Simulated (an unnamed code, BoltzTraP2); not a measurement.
# Strain and the band edges of MoS2

What does a small strain do to the gap and valleys of MoS2? The cell was relaxed beforehand at this level; its volume lies 1.1 % over that of the starting entry.

Program: the unnamed code. Level of theory: DFT PBEsol, scalar-relativistic, plane waves, PAW. Results are calculated unless marked as measured.

## 1. The structure

Symmetry: R3m, No. 160, trigonal system. Conventional cell: a = 3.143 Å, b = 3.143 Å, c = 18.846 Å, α = 90.00°, β = 90.00°, γ = 120.00°. Mo has 6 S at 2.39 Å nearest. S has 3 Mo at 2.39 Å nearest. S has 3 Mo at 2.39 Å nearest. Farther neighbours and most contacts between anions are not listed.

## 2. Tight relaxation

The runs that follow take small differences, which need a base closer to rest than an ordinary relaxation gives.

Input file input.yaml:

```yaml
crystal:
  lattice:
    - [1.5715565282, 0.9073384144, 6.2818355385]
    - [-1.5715565282, 0.9073384144, 6.2818355385]
    - [0.0, -1.8146773395, 6.2818354647]
  atoms:
    - { symbol: Mo, position: [1.0001015366, 0.0001015366, 0.0001015366] }
    - { symbol: S, position: [0.2507718236, 0.2507718236, 0.2507718236] }
    - { symbol: S, position: [0.4161266398, 0.4161266398, 0.4161266398] }
kpoints:
  mp_grid: { grid: [12, 12, 12] }
hamiltonian:
  xc: pbesol
scf:
  occupations: { method: fixed }
output:
  forces: true
  stress: true
  eigenvalues: true
  write_density: true
  write_potential: true
  elf: true
  volumetric_format: npy
relax:
  adjacent_minimum: "off"
  f_tol: 0.001
  max_steps: 60
  cell: { stress_tol: 0.01 }
```

Run with:

```sh
dft run input.yaml --threads 2 --pin off --max-ram 5120MiB --backend cpu --events-out ev --progress --plain --runs-dir out
```

Numbers of over 12 decimals in the logs are rounded to 6 here.

What it wrote:

```text
[...]
F+E_penalty+E_count = -6670.16797990 eV   max|allowed force component| = 2.323e-4 eV/Å   (the final SCF, on the basis selected at the relaxed cell)
  cell:  # Å, volume = 53.7449 Å³
    - [1.571557, 0.907338, 6.281836]
    - [-1.571557, 0.907338, 6.281836]
    - [0.0, -1.814677, 6.281835]
  atoms:
    - { symbol: Mo, position: [1.0001015366, 0.000101537, 0.000101537] }
    - { symbol: S, position: [0.2507718236, 0.2507718236, 0.250772] }
    - { symbol: S, position: [0.416127, 0.416127, 0.416127] }
[key lines of the parts left out:]
SCF converged after 7 iterations
Free energy (F): -6670.167980 eV
Fermi energy:    10.678190 eV
P = ⅓ Tr σ = 0.0018 GPa (0.018 kbar)
```

It took 17 s on 2 threads of Intel Xeon Platinum 8375C at 2.90GHz (Ice Lake), shared host; peak memory 0.56 GiB.

Little changed from the start: no atom moved by 0.005 Å and no cell edge by 0.1 %.

Numbers from this step:

```yaml
free_energy: -6670.1680 eV
pressure: 0.001816 GPa
energy_per_atom: -2223.3893 eV
volume_per_atom: 17.91 Å³
vbm_k: -0.5, -0.5, -0.5
cbm_k: 0, 0.1667, -0.1667
gap_on_the_ground_state_mesh: 1.005 eV
direct_gap_on_the_ground_state_mesh: 1.795 eV
```

## 3. Curvature at the band edges

The curvature is taken from levels at small steps around each extremum, in 13 directions and at two step lengths.

Input file input.yaml:

```yaml
crystal:
  lattice:
    - [1.5715565282, 0.9073384143, 6.2818355385]
    - [-1.5715565282, 0.9073384143, 6.2818355385]
    - [0.0, -1.8146773395, 6.2818354647]
  atoms:
    - { symbol: Mo, position: [1.0001015366, 0.0001015366, 0.0001015366] }
    - { symbol: S, position: [0.2507718236, 0.2507718236, 0.2507718236] }
    - { symbol: S, position: [0.4161266398, 0.4161266398, 0.4161266398] }
kpoints:
  mp_grid: { grid: [12, 12, 12] }
hamiltonian:
  xc: pbesol
scf:
  occupations: { method: gaussian, width: 0.01 }
  n_extra_bands: 9
output:
  eigenvalues: true
  eigenstates:
    kpoints:
      - [0.0, 0.180064107, -0.180064107]
      - [0.002000968, 0.178063139, -0.180064107]
      - [0.001155259, 0.181219366, -0.182374626]
      - [0.007998281, 0.188062388, -0.172065825]
      - [0.00223179, 0.1794661, -0.18169789]
      - [0.000598006, 0.177832317, -0.178430323]
      - [0.007070537, 0.184304848, -0.174408468]
      - [-0.004240741, 0.17299357, -0.185719746]
      [... 151 more points cut here ...]
checkpoint:
  read: start.run
  write: ck
  compress: false
  write_wavefunctions: false
  write_every: 100000
```

What it wrote:

```text
Warning: checkpoint.read: basis.xc_grid differs: saved 2, current 1 (points along each axis for each point of the dense box; where the key is left out runs that use forces, runs that use the stress, dielectric runs by a finite field, finite-displacement phonons, runs of phonons.displacement_patterns under a GGA or a meta-GGA, phonons by method: dfpt, dielectric runs by the response, runs on support functions, runs on [...]
[...]
--- Band table (eV; the first three rows and the last of 189) ---
  k-point 0: bands = [... 9 lower, 8.5815, 8.5815, 9.3567, 9.5218, 12.9010, 12.9010, 13.2694, 13.2694, ... 5 higher]
  k-point 1: bands = [... 9 lower, 8.1228, 8.4069, 9.4555, 9.6603, 12.8026, 12.8986, 13.0759, 13.1599, ... 5 higher]
  k-point 2: bands = [... 9 lower, 7.8798, 7.9984, 9.3929, 9.6177, 12.2406, 12.8706, 12.9113, 13.5006, ... 5 higher]
  k-point 188: bands = [... 9 lower, 7.4309, 8.6026, 8.6026, 10.6782, 12.9761, 12.9761, 13.1643, 13.1643, ... 5 higher]
[key lines of the parts left out:]
SCF converged after 3 iterations
Free energy (F): -6670.168018 eV
Fermi energy:    11.180421 eV
```

Run time: 14 s. Hardware: 2 threads; peak memory 0.55 GiB.

This step gave:

```yaml
gap: 0.9871 eV
least_direct_gap_at_the_extrema: 2.298 eV
```

Principal masses from central differences at 0.008 and 0.03 1/Å; none where several bands meet, where no mass tensor could be fitted or where the gap at the point is too small for a parabola; further search points (duplicates, points on the flank of a listed extremum, points without a mass tensor) are left out. Band extrema:

| band | point | k1 | k2 | k3 | valleys in the zone | degeneracy | E - E_VBM (eV) | direct gap there (eV) | m1 (m_e) | m2 (m_e) | m3 (m_e) | DOS mass of one valley (m_e) | conductivity mass (m_e) | non-parabolicity (1/eV) |
| --- | --- | --- | --- | --- | --- | --- | --- | --- | --- | --- | --- | --- | --- | --- |
| conduction | (0,0.18,-0.18) | 0 | 0.1801 | -0.1801 | 6 | 1 | 0.9871 | 2.401 | 0.537 | 0.607 | 0.791 | 0.637 | 0.629 | - |
| valence | T | -0.5 | -0.5 | -0.5 | 1 | 1 | 0 | 2.298 | 0.818 | 0.846 | 0.846 | 0.837 | 0.837 | - |

The refined gap is 0.987 eV, 18 meV under the value on the ground-state mesh, which misses an extremum.

## 4. Strained cell: uniform, +0.5 %

Uniform scaling of the cell gives the volume potentials and the stiffness against it.

The cell differs from the one that the last finished run ended in (a 6.539 → 6.571 Å, b 6.539 → 6.571 Å, c 6.539 → 6.571 Å).

Input file input.yaml:

```yaml
crystal:
  lattice:
    - [1.5794143109, 0.9118751064, 6.3132447162]
    - [-1.5794143109, 0.9118751064, 6.3132447162]
    - [0.0, -1.8237507262, 6.313244642]
  atoms:
    - { symbol: Mo, position: [1.0001015366, 0.0001015366, 0.0001015366] }
    - { symbol: S, position: [0.2507718236, 0.2507718236, 0.2507718236] }
    - { symbol: S, position: [0.4161266398, 0.4161266398, 0.4161266398] }
kpoints:
  mp_grid: { grid: [9, 9, 9] }
hamiltonian:
  xc: pbesol
scf:
  occupations: { method: gaussian, width: 0.01 }
  n_extra_bands: 6
output:
  forces: true
  stress: true
  eigenvalues: true
  eigenstates:
    kpoints:
      - [0.0, -0.180064107, 0.180064107]
      - [-0.180064107, 0.0, 0.180064107]
      - [-0.180064107, 0.180064107, 0.0]
      - [-0.164939707, 0.5, 0.164939707]
      - [-0.164939707, 0.164939707, 0.5]
      - [0.5, -0.164939707, 0.164939707]
      - [0.5, 0.5, 0.5]
  write_potential: true
  volumetric_format: npy
relax:
  adjacent_minimum: "off"
  f_tol: 0.002
  max_steps: 30
```

What it wrote:

```text
[...]
k-point 84: bands = [... 9 lower, 7.3627, 8.0438, 8.4684, 10.1501, 12.4616, 12.6980, 12.6984, 13.0231, ... 2 higher]
--- Relaxed structure (4 steps of the walk, 4 accepted, 0 SCFs on fresh bases) ---
  F+E_penalty+E_count = -6670.16540937 eV   max|allowed force component| = 3.319e-4 eV/Å
  atoms:
    - { symbol: Mo, position: [1.000103, 0.000102661, 0.000102661] }
    - { symbol: S, position: [0.251454, 0.251454, 0.251454] }
    - { symbol: S, position: [0.415444, 0.415444, 0.415444] }
[key lines of the parts left out:]
SCF converged after 5 iterations
Free energy (F): -6670.165409 eV
Fermi energy:    10.998732 eV
P = ⅓ Tr σ = -0.9719 GPa (-9.719 kbar)
```

The job ended after 17 s (2 threads; peak memory 0.45 GiB).

Step by step:

| step | energy less that of the first step (eV) | largest force component (eV/Å) |
| --- | --- | --- |
| 1 | 0.0000 | 0.2465 |
| 2 | -0.0026 | 0.1107 |
| 3 | -0.0032 | 0.0004 |
| 4 | -0.0032 | 0.0003 |

Forces are held to the 6 operations that the run works with; a distortion that breaks them can't arise in this run.

The atoms that moved most (Å):

| atom | dx | dy | dz | length |
| --- | --- | --- | --- | --- |
| S3 | 0.000 | 0.000 | -0.013 | 0.013 |
| S2 | 0.000 | 0.000 | 0.013 | 0.013 |

The relaxed structure:

```xyz
3
Lattice="1.5794 0.9119 6.3132 -1.5794 0.9119 6.3132 0.0000 -1.8238 6.3132" Properties=species:S:1:pos:R:3 pbc="T T T"
Mo    1.5794    0.9119    6.3152
S     0.0000    0.0000    4.7625
S     0.0000    0.0000    7.8684
```

From the run's Fermi level; bands 1 to 13 are filled. Levels at the listed points:

| k1 | k2 | k3 | band 11 (eV) | band 12 (eV) | band 13 (eV) | band 14 (eV) | band 15 (eV) | band 16 (eV) |
| --- | --- | --- | --- | --- | --- | --- | --- | --- |
| 0 | -0.1801 | 0.1801 | -3.222 | -2.091 | -1.971 | 0.4662 | 1.382 | 1.865 |
| -0.1801 | 0 | 0.1801 | -3.222 | -2.091 | -1.971 | 0.4662 | 1.382 | 1.865 |
| -0.1801 | 0.1801 | 0 | -3.222 | -2.091 | -1.971 | 0.4662 | 1.382 | 1.865 |
| -0.1649 | 0.5 | 0.1649 | -4.099 | -3.312 | -1.185 | 0.5524 | 1.814 | 2.516 |
| -0.1649 | 0.1649 | 0.5 | -4.099 | -3.312 | -1.185 | 0.5524 | 1.814 | 2.516 |
| 0.5 | -0.1649 | 0.1649 | -4.099 | -3.312 | -1.185 | 0.5524 | 1.814 | 2.516 |
| 0.5 | 0.5 | 0.5 | -2.669 | -2.669 | -0.5384 | 1.701 | 1.701 | 1.909 |

The pressure is -0.97 GPa.

## 5. Strained cell: uniform, -0.5 %

The same strain reversed: the difference of the two runs gives the linear term.

The cell differs from the one that the last finished run ended in (a 6.571 → 6.506 Å, b 6.571 → 6.506 Å, c 6.571 → 6.506 Å).

Changes to input.yaml since step 4:

```diff
@@ -2,5 +2,5 @@
   lattice:
-    - [1.5794143109, 0.9118751064, 6.3132447162]
-    - [-1.5794143109, 0.9118751064, 6.3132447162]
-    - [0.0, -1.8237507262, 6.313244642]
+    - [1.5636987456, 0.9028017223, 6.2504263608]
+    - [-1.5636987456, 0.9028017223, 6.2504263608]
+    - [0.0, -1.8056039528, 6.2504262874]
   atoms:
```

What it wrote:

```text
[...]
Crystal: 3 atoms, lattice volume = 52.943 Å³
Basis set: ecut = 420 eV, 1017 PW (Γ), FFT grids on a1−a2, a2, −a2+a3, exchange–correlation on 48×90×48 points (8 copies of the dense FFT grid, shifted against one another)
Bands: 19, of which v1, the nominal top of the filled ones, is band 13 counted from 1 (12 counted from 0)
Symmetry: 6 space group operations
[...]
k-point 84: bands = [... 9 lower, 7.9037, 8.5837, 8.9619, 10.5933, 13.0088, 13.1968, 13.2101, 13.5879, ... 2 higher]
--- Relaxed structure (4 steps of the walk, 4 accepted, 0 SCFs on fresh bases) ---
  F+E_penalty+E_count = -6670.16531766 eV   max|allowed force component| = 3.278e-4 eV/Å
  atoms:
    - { symbol: Mo, position: [1.000100, 9.971537915637319e-5, 9.971537915626216e-5] }
    - { symbol: S, position: [0.250083, 0.250083, 0.250083] }
    - { symbol: S, position: [0.416818, 0.416818, 0.416818] }
[key lines of the parts left out:]
SCF converged after 4 iterations
Free energy (F): -6670.165318 eV
Fermi energy:    11.430630 eV
P = ⅓ Tr σ = 1.0406 GPa (10.406 kbar)
```

Elapsed: 18 s, on 2 threads; peak memory 0.46 GiB; 35 s of CPU time.

Step by step:

| step | energy less that of the first step (eV) | largest force component (eV/Å) |
| --- | --- | --- |
| 1 | 0.0000 | 0.2591 |
| 2 | -0.0029 | 0.0927 |
| 3 | -0.0033 | 0.0003 |
| 4 | -0.0033 | 0.0003 |

Forces are held to the 6 operations that the run works with; a distortion that breaks them can't arise in this run.

The atoms that moved most (Å):

| atom | dx | dy | dz | length |
| --- | --- | --- | --- | --- |
| S3 | 0.000 | 0.000 | 0.013 | 0.013 |
| S2 | 0.000 | 0.000 | -0.013 | 0.013 |

The relaxed structure:

```
Mo S
1.0
     1.56370    0.90280    6.25043
    -1.56370    0.90280    6.25043
     0.00000   -1.80560    6.25043
Mo S
1 2
Direct
  0.00010 0.00010 0.00010
  0.25008 0.25008 0.25008
  0.41682 0.41682 0.41682
```

From the run's Fermi level; bands 1 to 13 are filled. Levels at the listed points:

| k1 | k2 | k3 | band 11 (eV) | band 12 (eV) | band 13 (eV) | band 14 (eV) | band 15 (eV) | band 16 (eV) |
| --- | --- | --- | --- | --- | --- | --- | --- | --- |
| 0 | -0.1801 | 0.1801 | -3.158 | -2.076 | -1.924 | 0.4384 | 1.508 | 1.957 |
| -0.1801 | 0 | 0.1801 | -3.158 | -2.076 | -1.924 | 0.4384 | 1.508 | 1.957 |
| -0.1801 | 0.1801 | 0 | -3.158 | -2.076 | -1.924 | 0.4384 | 1.508 | 1.957 |
| -0.1649 | 0.5 | 0.1649 | -4.129 | -3.345 | -1.126 | 0.7303 | 1.788 | 2.619 |
| -0.1649 | 0.1649 | 0.5 | -4.129 | -3.345 | -1.126 | 0.7303 | 1.788 | 2.619 |
| 0.5 | -0.1649 | 0.1649 | -4.129 | -3.345 | -1.126 | 0.7303 | 1.788 | 2.619 |
| 0.5 | 0.5 | 0.5 | -2.549 | -2.549 | -0.5295 | 1.828 | 1.828 | 1.996 |

The pressure is 1.04 GPa.

## 6. Strained cell: along x, +0.5 %

A stretch along x gives the potentials and stresses for that axis.

Changes to input.yaml since step 5:

```diff
@@ -2,5 +2,5 @@
   lattice:
-    - [1.5636987456, 0.9028017223, 6.2504263608]
-    - [-1.5636987456, 0.9028017223, 6.2504263608]
-    - [0.0, -1.8056039528, 6.2504262874]
+    - [1.5794143109, 0.9073384143, 6.2818355385]
+    - [-1.5794143109, 0.9073384143, 6.2818355385]
+    - [0.0, -1.8146773395, 6.2818354647]
   atoms:
```

What it wrote:

```text
[...]
Crystal: 3 atoms, lattice volume = 54.014 Å³
Basis set: ecut = 420 eV, 1029 PW (Γ), FFT grids on a1−a2, a2, −a2+a3, exchange–correlation on 48×90×48 points (8 copies of the dense FFT grid, shifted against one another)
Bands: 19, of which v1, the nominal top of the filled ones, is band 13 counted from 1 (12 counted from 0)
Symmetry: 2 space group operations
[...]
k-point 204: bands = [... 9 lower, 7.5492, 8.2265, 8.6210, 10.3027, 12.6340, 12.8478, 12.8809, 13.2091, ... 2 higher]
--- Relaxed structure (4 steps of the walk, 4 accepted, 0 SCFs on fresh bases) ---
  F+E_penalty+E_count = -6670.16696144 eV   max|allowed force component| = 1.587e-3 eV/Å
  atoms:
    - { symbol: Mo, position: [0.999910, -9.024001169821716e-5, 0.000485404] }
    - { symbol: S, position: [0.251001, 0.251001, 0.250737] }
    - { symbol: S, position: [0.416089, 0.416089, 0.415778] }
[key lines of the parts left out:]
SCF converged after 4 iterations
Free energy (F): -6670.166961 eV
Fermi energy:    11.150710 eV
P = ⅓ Tr σ = -0.4659 GPa (-4.659 kbar)
```

It took 47 s on 2 threads; peak memory 0.58 GiB; 92 s of CPU time.

Hardly anything moved in the relaxation; the energy changed by under 0.2 meV an atom.

From the run's Fermi level; bands 1 to 13 are filled. Levels at the listed points:

| k1 | k2 | k3 | band 11 (eV) | band 12 (eV) | band 13 (eV) | band 14 (eV) | band 15 (eV) | band 16 (eV) |
| --- | --- | --- | --- | --- | --- | --- | --- | --- |
| 0 | -0.1801 | 0.1801 | -3.205 | -2.091 | -1.97 | 0.4505 | 1.416 | 1.877 |
| -0.1801 | 0 | 0.1801 | -3.205 | -2.091 | -1.97 | 0.4505 | 1.416 | 1.877 |
| -0.1801 | 0.1801 | 0 | -3.221 | -2.097 | -1.952 | 0.4533 | 1.393 | 1.903 |
| -0.1649 | 0.5 | 0.1649 | -4.114 | -3.323 | -1.175 | 0.5906 | 1.799 | 2.535 |
| -0.1649 | 0.1649 | 0.5 | -4.112 | -3.33 | -1.177 | 0.5907 | 1.802 | 2.543 |
| 0.5 | -0.1649 | 0.1649 | -4.114 | -3.323 | -1.175 | 0.5906 | 1.799 | 2.535 |
| 0.5 | 0.5 | 0.5 | -2.662 | -2.629 | -0.5317 | 1.713 | 1.742 | 1.9 |

## 7. Strained cell: along x, -0.5 %

The same strain reversed: the difference of the two runs gives the linear term.

Changes to input.yaml since step 6:

```diff
@@ -2,4 +2,4 @@
   lattice:
-    - [1.5794143109, 0.9073384143, 6.2818355385]
-    - [-1.5794143109, 0.9073384143, 6.2818355385]
+    - [1.5636987456, 0.9073384143, 6.2818355385]
+    - [-1.5636987456, 0.9073384143, 6.2818355385]
     - [0.0, -1.8146773395, 6.2818354647]
```

What it wrote:

```text
[...]
Crystal: 3 atoms, lattice volume = 53.476 Å³
Basis set: ecut = 420 eV, 1029 PW (Γ), FFT grids on a1−a2, a2, −a2+a3, exchange–correlation on 48×90×48 points (8 copies of the dense FFT grid, shifted against one another)
Bands: 19, of which v1, the nominal top of the filled ones, is band 13 counted from 1 (12 counted from 0)
Symmetry: 2 space group operations
[...]
k-point 204: bands = [... 9 lower, 7.7142, 8.3958, 8.8037, 10.4359, 12.8324, 13.0191, 13.0471, 13.3970, ... 2 higher]
--- Relaxed structure (4 steps of the walk, 4 accepted, 0 SCFs on fresh bases) ---
  F+E_penalty+E_count = -6670.16693985 eV   max|allowed force component| = 1.543e-3 eV/Å
  atoms:
    - { symbol: Mo, position: [1.000293, 0.000293293, -0.000283539] }
    - { symbol: S, position: [0.250541, 0.250541, 0.250805] }
    - { symbol: S, position: [0.416165, 0.416165, 0.416478] }
[key lines of the parts left out:]
SCF converged after 4 iterations
Free energy (F): -6670.166940 eV
Fermi energy:    11.275600 eV
P = ⅓ Tr σ = 0.4845 GPa (4.845 kbar)
```

It took 37 s on 2 threads; peak memory 0.57 GiB.

Hardly anything moved in the relaxation; the energy changed by under 0.2 meV an atom.

From the run's Fermi level; bands 1 to 13 are filled. Levels at the listed points:

| k1 | k2 | k3 | band 11 (eV) | band 12 (eV) | band 13 (eV) | band 14 (eV) | band 15 (eV) | band 16 (eV) |
| --- | --- | --- | --- | --- | --- | --- | --- | --- |
| 0 | -0.1801 | 0.1801 | -3.174 | -2.078 | -1.926 | 0.4543 | 1.473 | 1.945 |
| -0.1801 | 0 | 0.1801 | -3.174 | -2.078 | -1.926 | 0.4543 | 1.473 | 1.945 |
| -0.1801 | 0.1801 | 0 | -3.157 | -2.072 | -1.945 | 0.4514 | 1.496 | 1.918 |
| -0.1649 | 0.5 | 0.1649 | -4.115 | -3.335 | -1.136 | 0.6908 | 1.803 | 2.6 |
| -0.1649 | 0.1649 | 0.5 | -4.116 | -3.328 | -1.134 | 0.6908 | 1.8 | 2.591 |
| 0.5 | -0.1649 | 0.1649 | -4.115 | -3.335 | -1.136 | 0.6908 | 1.803 | 2.6 |
| 0.5 | 0.5 | 0.5 | -2.591 | -2.557 | -0.5383 | 1.785 | 1.815 | 1.957 |

## 8. Strained cell: along z, +0.5 %

A stretch along z gives the potentials and stresses for that axis.

Changes to input.yaml since step 7:

```diff
@@ -2,5 +2,5 @@
   lattice:
-    - [1.5636987456, 0.9073384143, 6.2818355385]
-    - [-1.5636987456, 0.9073384143, 6.2818355385]
-    - [0.0, -1.8146773395, 6.2818354647]
+    - [1.5715565282, 0.9073384143, 6.3132447162]
+    - [-1.5715565282, 0.9073384143, 6.3132447162]
+    - [0.0, -1.8146773395, 6.313244642]
   atoms:
```

What it wrote:

```text
[...]
Crystal: 3 atoms, lattice volume = 54.014 Å³
Basis set: ecut = 420 eV, 1029 PW (Γ), FFT grids on a1−a2, a2, −a2+a3, exchange–correlation on 48×90×48 points (8 copies of the dense FFT grid, shifted against one another)
Bands: 19, of which v1, the nominal top of the filled ones, is band 13 counted from 1 (12 counted from 0)
Symmetry: 6 space group operations
[...]
k-point 84: bands = [... 9 lower, 7.5523, 8.2311, 8.6345, 10.2766, 12.6513, 12.8598, 12.8760, 13.2201, ... 2 higher]
--- Relaxed structure (4 steps of the walk, 4 accepted, 0 SCFs on fresh bases) ---
  F+E_penalty+E_count = -6670.16783625 eV   max|allowed force component| = 1.475e-4 eV/Å
  atoms:
    - { symbol: Mo, position: [1.000102, 0.000102146, 0.000102146] }
    - { symbol: S, position: [0.251174, 0.251174, 0.251174] }
    - { symbol: S, position: [0.415724, 0.415724, 0.415724] }
[key lines of the parts left out:]
SCF converged after 4 iterations
Free energy (F): -6670.167836 eV
Fermi energy:    11.125320 eV
P = ⅓ Tr σ = -0.0465 GPa (-0.465 kbar)
```

It took 14 s on 2 threads; peak memory 0.46 GiB.

From the run's Fermi level; bands 1 to 13 are filled. Levels at the listed points:

| k1 | k2 | k3 | band 11 (eV) | band 12 (eV) | band 13 (eV) | band 14 (eV) | band 15 (eV) | band 16 (eV) |
| --- | --- | --- | --- | --- | --- | --- | --- | --- |
| 0 | -0.1801 | 0.1801 | -3.182 | -2.079 | -1.943 | 0.4654 | 1.45 | 1.913 |
| -0.1801 | 0 | 0.1801 | -3.182 | -2.079 | -1.943 | 0.4654 | 1.45 | 1.913 |
| -0.1801 | 0.1801 | 0 | -3.182 | -2.079 | -1.943 | 0.4654 | 1.45 | 1.913 |
| -0.1649 | 0.5 | 0.1649 | -4.105 | -3.323 | -1.148 | 0.6485 | 1.813 | 2.572 |
| -0.1649 | 0.1649 | 0.5 | -4.105 | -3.323 | -1.148 | 0.6485 | 1.813 | 2.572 |
| 0.5 | -0.1649 | 0.1649 | -4.105 | -3.323 | -1.148 | 0.6485 | 1.813 | 2.572 |
| 0.5 | 0.5 | 0.5 | -2.602 | -2.602 | -0.5483 | 1.769 | 1.769 | 1.963 |

The relaxation ends 0.4 meV an atom lower, with a largest force component of 1.5e-4 eV/Å.

(Part 1 of 2 ends here.)

[Launcher and loader lines and one remark on files are left out of these logs.]

[Logs are printed without paths, hosts, clocks, repeated set-up lines and the standing remarks that a program may print on its own settings, such as how far it seeks lower states.]

[Hosts, paths, dates, database ids (printed as entryN), source tags and the programs' standing remarks are cut or masked in the printed files.]
